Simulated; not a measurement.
# Levels of theory for the phonons of TaC (Fm-3m)

Which level is worth its cost for the vibrations of TaC (Fm-3m)?

Main program and level: unnamed code; DFT PBEsol, scalar-relativistic, plane waves, PAW; PAW set soft_1, in the first sound run; inputs show where later runs differ.

The database entry behind the starting cell differs from later determinations by our own check (0.1 to 0.3 % short, probably kX units), so it need not match the best structure at ambient conditions.

## (1) The structure

Symmetry: Fm-3m, No. 225, cubic system. The conventional cell has a = 4.446 Å, b = 4.446 Å, c = 4.446 Å, α = 90.00°, β = 90.00°, γ = 90.00°. Nearest to Ta lie 6 C at 2.22 Å. Nearest to C lie 6 Ta at 2.22 Å. Farther neighbours are not listed.

## (2) Bringing the structure to rest

The cell and atoms are relaxed, since residual forces and stress would shift the frequencies.

Contents of input.yaml:

```yaml
crystal:
  lattice:
    - [0.0, 2.223, 2.223]
    - [2.223, 0.0, 2.223]
    - [2.223, 2.223, 0.0]
  atoms:
    - { symbol: Ta, position: [0.0, 0.0, 0.0] }
    - { symbol: C, position: [0.5, 0.5, 0.5] }
kpoints:
  mp_grid: { grid: [16, 16, 16] }
hamiltonian:
  xc: pbesol
  pseudopotentials: { kind: paw, paw: { folder: soft_1 }, xc_functional: pbe }
scf:
  occupations: { method: gaussian, width: 0.1 }
output:
  forces: true
  stress: true
  eigenvalues: true
relax:
  adjacent_minimum: "off"
  f_tol: 0.005
  max_steps: 80
  cell: { stress_tol: 0.05 }
```

On the command line:

```console
dft run input.yaml --threads 8 --pin off --max-ram 16384MiB --backend cpu --events-out ev --progress --plain --runs-dir out
```

Numbers of over 12 decimals in the logs are rounded to 6 here.

The log of the run:

```text
Engine: dft, x86_64-unknown-linux-gnu
Pseudopotentials: kind: paw
Pseudopotential: Ta, paw, valence charge 13, recommended cutoff 420 eV (normal), soft_1/Ta.paw
Pseudopotential: C, paw, valence charge 4, recommended cutoff 420 eV (normal), soft_1/C.paw
Functional definition: PBEsol
  exchange = pbesol_x
  correlation = pbesol_c
Crystal: 2 atoms, lattice volume = 21.971 Å³
Basis set: ecut = 420 eV, 411 PW (Γ), exchange–correlation on 48×48×48 points (8 copies of the dense FFT grid, shifted against one another)
Bands: 13, of which v1, the nominal top of the filled ones, is band 9 counted from 1 (8 counted from 0)
Symmetry: 48 space group operations
Space group: Fm-3m (ITA 225), of the structure as read, at distance tolerance 2.8e-5 Å
k-points: 145 of 4096
Non-local potential: Ta, projectors of the file, l = 0: 3, l = 1: 2, l = 2: 2, l = 3: 1
Non-local potential: C, projectors of the file, l = 0: 2, l = 1: 2, l = 2: 1
PAW form: soft (Blöchl's): semilocal exchange-correlation on the pseudo side does not see the compensation charge
PAW frozen core: Ta, regenerated for the run's functional, and the local potential with it (the file was generated under x = pbe(κ = 0.804, μ = 0.219515), c = pbe(β = 0.066725))
PAW frozen core: C, regenerated for the run's functional, and the local potential with it (the file was generated under x = pbe(κ = 0.804, μ = 0.219515), c = pbe(β = 0.066725))
PAW one-centre angular grid: Ta, 590 points (default); XC on 64 Gauss nodes
PAW one-centre angular grid: C, 110 points (default); XC on 64 Gauss nodes
Initial density: superposition of atomic densities (chi_scale 0.1, normalization cell, long waves kept (reshape's long-wave potential 0.00 eV rms))
Initial wavefunctions: pseudopotential atomic-orbital guess
Functional: x = pbesol(κ = 0.804, μ = 0.123457), c = pbesol(β = 0.046)
SCF iter   1: F=—  HF=-10056.303344 eV  |F-HF|=—  |Δ(HF+E_count)|=         —  Δρ=1.03e-1  dr2=3.28e0  ethr=3.10e-3  ⟨swp⟩=5.0  Hψ=9002  notcnv=0
preconditioner: auto → none  [metal: Δε(μ)=0.030 eV  Ē_g=11.084 eV  σ=0.100 eV  W_gap=0.17  n_scr=8 (ndim 8)  ℏωp=23.8 eV  f_vac=0.000  D(μ)=0.80/eV (n_scr^D=8)  sad-step TF]
SCF iter   2: F=—  HF=-10055.886553 eV  |F-HF|=—  |Δ(HF+E_count)|=   4.17e-1  Δρ=7.19e-2  dr2=1.62e0  ethr=3.10e-3  ⟨swp⟩=1.9  Hψ=3379  notcnv=0  defer=49
SCF iter   3: F=—  HF=-10055.465953 eV  |F-HF|=—  |Δ(HF+E_count)|=   4.21e-1  Δρ=7.41e-3  dr2=1.41e-2  ethr=3.10e-3  ⟨swp⟩=2.1  Hψ=3092  notcnv=0  defer=49
SCF iter   4: F=—  HF=-10055.463766 eV  |F-HF|=—  |Δ(HF+E_count)|=   2.19e-3  Δρ=6.73e-4  dr2=3.05e-5  ethr=8.27e-5  ⟨swp⟩=1.1  Hψ=3035  notcnv=0  defer=51
SCF iter   5: F=—  HF=-10055.463854 eV  |F-HF|=—  |Δ(HF+E_count)|=   8.81e-5  Δρ=1.28e-4  dr2=2.36e-6  ethr=1.79e-7  ⟨swp⟩=2.0  Hψ=2969  notcnv=0  defer=51
SCF iter   6: F=—  HF=-10055.463853 eV  |F-HF|=—  |Δ(HF+E_count)|=   8.56e-7  Δρ=5.38e-5  dr2=4.70e-7  ethr=1.39e-8  ⟨swp⟩=2.0  Hψ=3079  notcnv=0  defer=51
SCF iter   7: F=-10055.463853 eV  HF=-10055.463853 eV  |F-HF|=3.85e-8  |Δ(HF+E_count)|=   1.98e-7  Δρ=1.71e-5  dr2=5.03e-8  ethr=5.88e-10  ⟨swp⟩=6.2  Hψ=7993  notcnv=0
SCF 1 converged in 7 iterations: F = -10055.463853 eV  dr2 = 5.03e-8
  greatest PAW one-centre occupation: 0.999 electrons in one spin orbital (limit 2), on the Ta atom at site 0 (counted from 0), in its partial waves of l = 0
relax step   1: F+E_penalty+E_count = -10055.46385325 eV  Δ(F+E_penalty+E_count) = +0.000e0 eV  max|allowed force component| = 3.944e-30 eV/Å  Δτ_max = 0.0000 Å  P = -1.475 GPa  Ω = 21.971 Å³  (7 SCF iters, dr2 threshold 1.00e-7 eV, accepted)
Crystal: 2 atoms, lattice volume = 21.822 Å³
Initial density: handed on by an earlier stage of this run
Initial wavefunctions: those handed on with the density
iter 1 solved again at ethr=2.72e-6 eV; its pass at ethr=3.10e-3 eV (dr2=4.63e-4 eV) is discarded
SCF iter   1: F=—  HF=-10055.464437 eV  |F-HF|=—  |Δ(HF+E_count)|=         —  Δρ=1.30e-3  dr2=4.50e-4  ethr=2.72e-6  ⟨swp⟩=1.0  Hψ=10142  notcnv=0
preconditioner: auto → none  [metal: Δε(μ)=0.055 eV  Ē_g=10.438 eV  σ=0.100 eV  W_gap=0.30  n_scr=8 (ndim 8)  ℏωp=23.8 eV  f_vac=0.000  D(μ)=0.31/eV (n_scr^D=0)]
SCF iter   2: F=—  HF=-10055.464329 eV  |F-HF|=—  |Δ(HF+E_count)|=   1.08e-4  Δρ=4.30e-4  dr2=5.31e-5  ethr=2.65e-6  ⟨swp⟩=1.9  Hψ=2193  notcnv=0
SCF iter   3: F=—  HF=-10055.464316 eV  |F-HF|=—  |Δ(HF+E_count)|=   1.33e-5  Δρ=5.52e-5  dr2=5.07e-7  ethr=3.12e-7  ⟨swp⟩=2.0  Hψ=2269  notcnv=0
iter 4 did not close the SCF: its close was put off for the readings that it lacked (scf_convergence_deferred on its scf_iter line)
SCF iter   4: F=-10055.464316 eV  HF=-10055.464316 eV  |F-HF|=1.44e-9  |Δ(HF+E_count)|=   9.01e-8  Δρ=7.44e-6  dr2=7.00e-9  ethr=2.98e-9  ⟨swp⟩=2.1  Hψ=2383  notcnv=0
iter 5 did not close the SCF: its close was put off for the readings that it lacked (scf_convergence_deferred on its scf_iter line)
SCF iter   5: F=-10055.464316 eV  HF=-10055.464316 eV  |F-HF|=7.28e-12  |Δ(HF+E_count)|=  6.97e-10  Δρ=6.68e-7  dr2=3.51e-11  ethr=4.12e-11  ⟨swp⟩=2.4  Hψ=2863  notcnv=0
SCF iter   6: F=-10055.464316 eV  HF=-10055.464316 eV  |F-HF|=5.46e-12  |Δ(HF+E_count)|=  1.64e-11  Δρ=7.33e-8  dr2=1.48e-12  ethr=1.00e-12  ⟨swp⟩=1.0  Hψ=4524  notcnv=0
SCF 2 converged in 6 iterations: F = -10055.464316 eV  dr2 = 1.48e-12
relax step   2: F+E_penalty+E_count = -10055.46431568 eV  Δ(F+E_penalty+E_count) = -4.624e-4 eV  max|allowed force component| = 1.709e-30 eV/Å  Δτ_max = 0.0000 Å  P = +0.868 GPa  Ω = 21.822 Å³  energy of the carried Pulay correction = +1.751e-4 eV  (6 SCF iters, dr2 threshold 2.00e-7 eV, accepted)
Crystal: 2 atoms, lattice volume = 21.877 Å³
iter 1 solved again at ethr=3.71e-7 eV; its pass at ethr=3.10e-3 eV (dr2=6.31e-5 eV) is discarded
SCF iter   1: F=—  HF=-10055.464415 eV  |F-HF|=—  |Δ(HF+E_count)|=         —  Δρ=4.78e-4  dr2=6.14e-5  ethr=3.71e-7  ⟨swp⟩=1.0  Hψ=10135  notcnv=0
preconditioner: auto → none  [metal: Δε(μ)=0.055 eV  Ē_g=10.408 eV  σ=0.100 eV  W_gap=0.30  n_scr=8 (ndim 8)  ℏωp=23.8 eV  f_vac=0.000  D(μ)=0.32/eV (n_scr^D=0)]
SCF iter   2: F=—  HF=-10055.464400 eV  |F-HF|=—  |Δ(HF+E_count)|=   1.48e-5  Δρ=1.59e-4  dr2=7.27e-6  ethr=3.61e-7  ⟨swp⟩=1.9  Hψ=2190  notcnv=0
iter 3 did not close the SCF: its close was put off for the readings that it lacked (scf_convergence_deferred on its scf_iter line)
SCF iter   3: F=-10055.464398 eV  HF=-10055.464398 eV  |F-HF|=3.29e-8  |Δ(HF+E_count)|=   1.89e-6  Δρ=2.03e-5  dr2=6.91e-8  ethr=4.27e-8  ⟨swp⟩=2.0  Hψ=2271  notcnv=0
iter 4 did not close the SCF: its close was put off for the readings that it lacked (scf_convergence_deferred on its scf_iter line)
SCF iter   4: F=-10055.464398 eV  HF=-10055.464398 eV  |F-HF|=1.78e-10  |Δ(HF+E_count)|=   1.21e-8  Δρ=2.72e-6  dr2=9.25e-10  ethr=4.07e-10  ⟨swp⟩=2.2  Hψ=2416  notcnv=0
iter 5 did not close the SCF: its close was put off for the readings that it lacked (scf_convergence_deferred on its scf_iter line)
SCF iter   5: F=-10055.464398 eV  HF=-10055.464398 eV  |F-HF|=3.64e-12  |Δ(HF+E_count)|=  1.06e-10  Δρ=2.40e-7  dr2=4.37e-12  ethr=5.44e-12  ⟨swp⟩=2.4  Hψ=2900  notcnv=0
SCF iter   6: F=-10055.464398 eV  HF=-10055.464398 eV  |F-HF|=1.82e-12  |Δ(HF+E_count)|=  1.82e-12  Δρ=2.46e-8  dr2=1.72e-13  ethr=1.00e-12  ⟨swp⟩=1.0  Hψ=4350  notcnv=0
SCF 3 converged in 6 iterations: F = -10055.464398 eV  dr2 = 1.72e-13
relax step   3: F+E_penalty+E_count = -10055.46439831 eV  Δ(F+E_penalty+E_count) = -8.263e-5 eV  max|allowed force component| = 2.202e-30 eV/Å  Δτ_max = 0.0000 Å  P = -0.005 GPa  Ω = 21.877 Å³  energy of the carried Pulay correction = +1.104e-4 eV  (6 SCF iters, dr2 threshold 2.00e-7 eV, accepted)
Initial wavefunctions: pseudopotential atomic-orbital guess (no wavefunctions were taken with the density)
iter 1 solved again at ethr=3.67e-8 eV; its pass at ethr=3.10e-3 eV (dr2=6.23e-6 eV) is discarded
SCF iter   1: F=—  HF=-10055.464295 eV  |F-HF|=—  |Δ(HF+E_count)|=         —  Δρ=1.24e-5  dr2=5.03e-9  ethr=3.67e-8  ⟨swp⟩=3.0  Hψ=14344  notcnv=0
preconditioner: auto → none  [metal: Δε(μ)=0.055 eV  Ē_g=10.410 eV  σ=0.100 eV  W_gap=0.30  n_scr=8 (ndim 8)  ℏωp=23.8 eV  f_vac=0.000  D(μ)=0.32/eV (n_scr^D=0)]
SCF iter   2: F=—  HF=-10055.464295 eV  |F-HF|=—  |Δ(HF+E_count)|=   1.94e-7  Δρ=6.05e-6  dr2=9.44e-10  ethr=2.96e-11  ⟨swp⟩=2.1  Hψ=3002  notcnv=0
iter 3 did not close the SCF: its close was put off for the readings that it lacked (scf_convergence_deferred on its scf_iter line)
SCF iter   3: F=-10055.464295 eV  HF=-10055.464295 eV  |F-HF|=1.09e-11  |Δ(HF+E_count)|=   1.31e-9  Δρ=5.80e-7  dr2=9.05e-12  ethr=5.55e-12  ⟨swp⟩=2.1  Hψ=3144  notcnv=0
iter 4 did not close the SCF: its close was put off for the readings that it lacked (scf_convergence_deferred on its scf_iter line)
SCF iter   4: F=-10055.464295 eV  HF=-10055.464295 eV  |F-HF|=3.64e-12  |Δ(HF+E_count)|=  1.27e-11  Δρ=4.11e-8  dr2=1.42e-13  ethr=1.00e-12  ⟨swp⟩=1.0  Hψ=1885  notcnv=0
iter 5 did not close the SCF: its close was put off for the readings that it lacked (scf_convergence_deferred on its scf_iter line)
SCF iter   5: F=-10055.464295 eV  HF=-10055.464295 eV  |F-HF|=1.82e-12  |Δ(HF+E_count)|=    0.00e0  Δρ=4.96e-9  dr2=5.16e-15  ethr=1.00e-12  ⟨swp⟩=1.0  Hψ=1885  notcnv=0
iter 6 did not close the SCF: its close was put off for the readings that it lacked (scf_convergence_deferred on its scf_iter line)
SCF iter   6: F=-10055.464295 eV  HF=-10055.464295 eV  |F-HF|=1.82e-12  |Δ(HF+E_count)|=  3.64e-12  Δρ=7.95e-10  dr2=1.08e-16  ethr=1.00e-12  ⟨swp⟩=1.0  Hψ=1885  notcnv=0
SCF iter   7: F=-10055.464295 eV  HF=-10055.464295 eV  |F-HF|=1.82e-12  |Δ(HF+E_count)|=  3.64e-12  Δρ=1.50e-10  dr2=2.98e-18  ethr=1.00e-12  ⟨swp⟩=2.0  Hψ=4778  notcnv=0
SCF 4 converged in 7 iterations: F = -10055.464295 eV  dr2 = 2.98e-18
relax step   4: F+E_penalty+E_count = -10055.46429549 eV  Δ(F+E_penalty+E_count) = +1.028e-4 eV  max|allowed force component| = 9.532e-31 eV/Å  Δτ_max = 0.0000 Å  P = -0.011 GPa  Ω = 21.877 Å³  stress off target by 1.13e-2 GPa  SCF on the basis re-selected at this cell (its energy is not comparable with the rows above)  (7 SCF iters)
basis re-selected at this cell: Δ(F+E_penalty+E_count) = +1.028e-4 eV, ΔP = -0.006 GPa vs the last step (what re-selecting the basis moved, of the pressure what is left beyond the Pulay correction that the steps carried, after the strain that the cell walked since its last selection, with what the two solves' SCF thresholds leave and, on support functions, any second-order correction that the steps lacked; it is no m [...]
SCF converged after 7 iterations
Free energy (F): -10055.464295 eV
Harris-Foulkes:  -10055.464295 eV  (|F-HF|=1.82e-12)
Internal energy: -10055.462720 eV  (E = F + TS)
E sigma→0 (E₀):  -10055.463508 eV
Entropy (-TS):   -0.001576 eV (-0.788 meV/atom)
Fermi energy:    19.951622 eV
--- Per-component energies (eV) ---
  E_band       = -64.278638
  E_kinetic    = 480.740797
  E_local      = -541.347307  (includes V_loc(G=0)·N_el)
  E_nonlocal   = 15.019356
  E_hartree    = 193.706388
  E_xc         = -367.062004
  E_vxc        = -293.306422  (∫ρ·V_xc dr)
  E_paw        = -8277.433901  (= ΣΔE_a)
  E_vpaw       = -112.797959  (= ΣTr[D̂ρ^β])
  E_aug_tail   = 0.000120  (compensation charges beyond the density's cutoff)
  E_ewald      = -1559.320983
  E_core_change = 0.234813  (= ΣΔE_core)
  E_smearing   = -0.001576  (= −TS)
  E_closure    = 0.000000  (closes the sum)
  Σ components = -10055.464295   (vs F -10055.464295, Δ=0.00e0)
--- Forces (eV/Å), atoms counted from 1 ---
  atom   1  Ta    -0.00000000     0.00000000    -0.00000000
  atom   2  C      0.00000000    -0.00000000     0.00000000
  max |Σ_I F_I| component: 9.20e-31 eV/Å
--- Stress (GPa, compression-positive) ---
       -0.011318      -0.000000      -0.000000
       -0.000000      -0.011318      -0.000000
       -0.000000       0.000000      -0.011318
  P = ⅓ Tr σ = -0.0113 GPa (-0.113 kbar)
--- Band table (eV; the first three rows and the last of 145) ---
  k-point 0: bands = [... 5 lower, 18.6158, 18.6158, 18.6158, 19.5101, 19.5101, 19.5101, 20.6507, 20.6507]
  k-point 1: bands = [... 5 lower, 18.0188, 18.3690, 18.3690, 19.1297, 19.1297, 19.8702, 21.5003, 21.5003]
  k-point 2: bands = [... 5 lower, 16.9850, 17.4988, 17.4988, 19.2950, 19.2950, 20.2880, 22.8624, 22.8624]
  k-point 144: bands = [... 5 lower, 14.6464, 14.9655, 14.9655, 21.6202, 21.6202, 24.1804, 25.0280, 26.5292]
--- Relaxed structure (3 steps of the walk, 3 accepted, 1 SCFs on fresh bases) ---
  F+E_penalty+E_count = -10055.46429549 eV   max|allowed force component| = 9.532e-31 eV/Å   (the final SCF, on the basis selected at the relaxed cell)
  cell:  # Å, volume = 21.8771 Å³
    - [0, 2.219831, 2.219831]
    - [2.219831, 0, 2.219831]
    - [2.219831, 2.219831, 0]
  atoms:
    - { symbol: Ta, position: [0, 0, 0] }
    - { symbol: C, position: [0.5, 0.5, 0.5] }
```

The job ended after 2.1 s (8 threads of AMD EPYC 7B13 (Zen 3), shared host; peak memory 0.4 GiB; 11 s of CPU time).

Relaxation path:

| step | energy less that of the first step (eV) | largest force component (eV/Å) | pressure (GPa) | volume (Å³) |
| --- | --- | --- | --- | --- |
| 1 | 0.0000 | 0.0000 | -1.48 | 21.97 |
| 2 | -0.0005 | 0.0000 | 0.87 | 21.82 |
| 3 | -0.0005 | 0.0000 | -0.01 | 21.88 |
| 4* | -0.0004 | 0.0000 | -0.01 | 21.88 |

Relaxation steps marked * repeat the geometry before them on a plane-wave basis chosen anew for their cell, so energy and pressure can jump there.

Forces are held to the 48 operations that the run works with; a distortion that breaks them can't arise in this run.

| conventional cell, symmetrised | before | after | change |
| --- | --- | --- | --- |
| a (Å) | 4.446 | 4.440 | -0.1 % |
| b (Å) | 4.446 | 4.440 | -0.1 % |
| c (Å) | 4.446 | 4.440 | -0.1 % |
| volume (Å³/atom) | 10.99 | 10.94 | -0.4 % |

The relaxed structure:

```xyz
2
Lattice="0.0000 2.2198 2.2198 2.2198 0.0000 2.2198 2.2198 2.2198 0.0000" Properties=species:S:1:pos:R:3 pbc="T T T"
Ta    0.0000    0.0000    0.0000
C     2.2198    2.2198    2.2198
```

Numbers from this step:

- pressure: -0.01132 GPa
- volume per atom: 10.94 Å³
- gap on the k-mesh: 0 eV

In this step the volume went from 10.99 to 10.94 Å³/atom.

## (3) Relaxing to small forces for the phonons

Phonons need a cell at rest on their own settings, so the relaxation is repeated with tight tolerances on forces and stress, using the mesh and the filling of the phonon run that follows.

input.yaml, the sections that differ from step 2:

```yaml
crystal:
  lattice:
    - [0.0, 2.219830908, 2.219830908]
    - [2.219830908, 0.0, 2.219830908]
    - [2.219830908, 2.219830908, 0.0]
  atoms:
    - { symbol: Ta, position: [0.0, 0.0, 0.0] }
    - { symbol: C, position: [0.5, 0.5, 0.5] }
scf:
  occupations: { method: methfessel_paxton, width: 0.2 }
relax:
  adjacent_minimum: "off"
  f_tol: 0.001
  max_steps: 60
  cell: { stress_tol: 0.01 }
# kpoints, hamiltonian, output: as in step 2
```

The log of the run:

```text
[...]
Crystal: 2 atoms, lattice volume = 21.877 Å³
Basis set: ecut = 420 eV, 411 PW (Γ), exchange–correlation on 48×48×48 points (8 copies of the dense FFT grid, shifted against one another)
Bands: 13, of which v1, the nominal top of the filled ones, is band 9 counted from 1 (8 counted from 0)
Symmetry: 48 space group operations
[...]
k-points: 145 of 4096
[...]
k-point 144: bands = [... 5 lower, 14.6482, 14.9674, 14.9674, 21.6224, 21.6224, 24.1827, 25.0306, 26.5321]
--- Relaxed structure (3 steps of the walk, 3 accepted, 1 SCFs on fresh bases) ---
[...]
cell:  # Å, volume = 21.8750 Å³
    - [0, 2.219761, 2.219761]
    - [2.219761, 0, 2.219761]
    - [2.219761, 2.219761, 0]
  atoms:
    - { symbol: Ta, position: [0, 0, 0] }
    - { symbol: C, position: [0.5, 0.5, 0.5] }
[key lines of the parts left out:]
SCF converged after 3 iterations
Free energy (F): -10055.462641 eV
Fermi energy:    19.955784 eV
P = ⅓ Tr σ = 0.0001 GPa (0.001 kbar)
```

Wall time 1.9 s (8 threads); peak memory 0.43 GiB.

Little changed from the start: no atom moved by 0.005 Å and no cell edge by 0.1 %.

This step gave:

```
pressure : 1.15e-4 GPa
```

The forces vanish by symmetry and the pressure is 0.000 GPa, within the tolerances set. The cell now holds 10.94 Å³/atom.

(Continued in part 2 of 3.)

[Logs are printed without paths, hosts, clocks, repeated set-up lines and the standing remarks that a program may print on its own settings, such as how far it seeks lower states.]

[Hosts, paths, dates, database ids (printed as entryN), source tags and the programs' standing remarks are cut or masked in the printed files.]
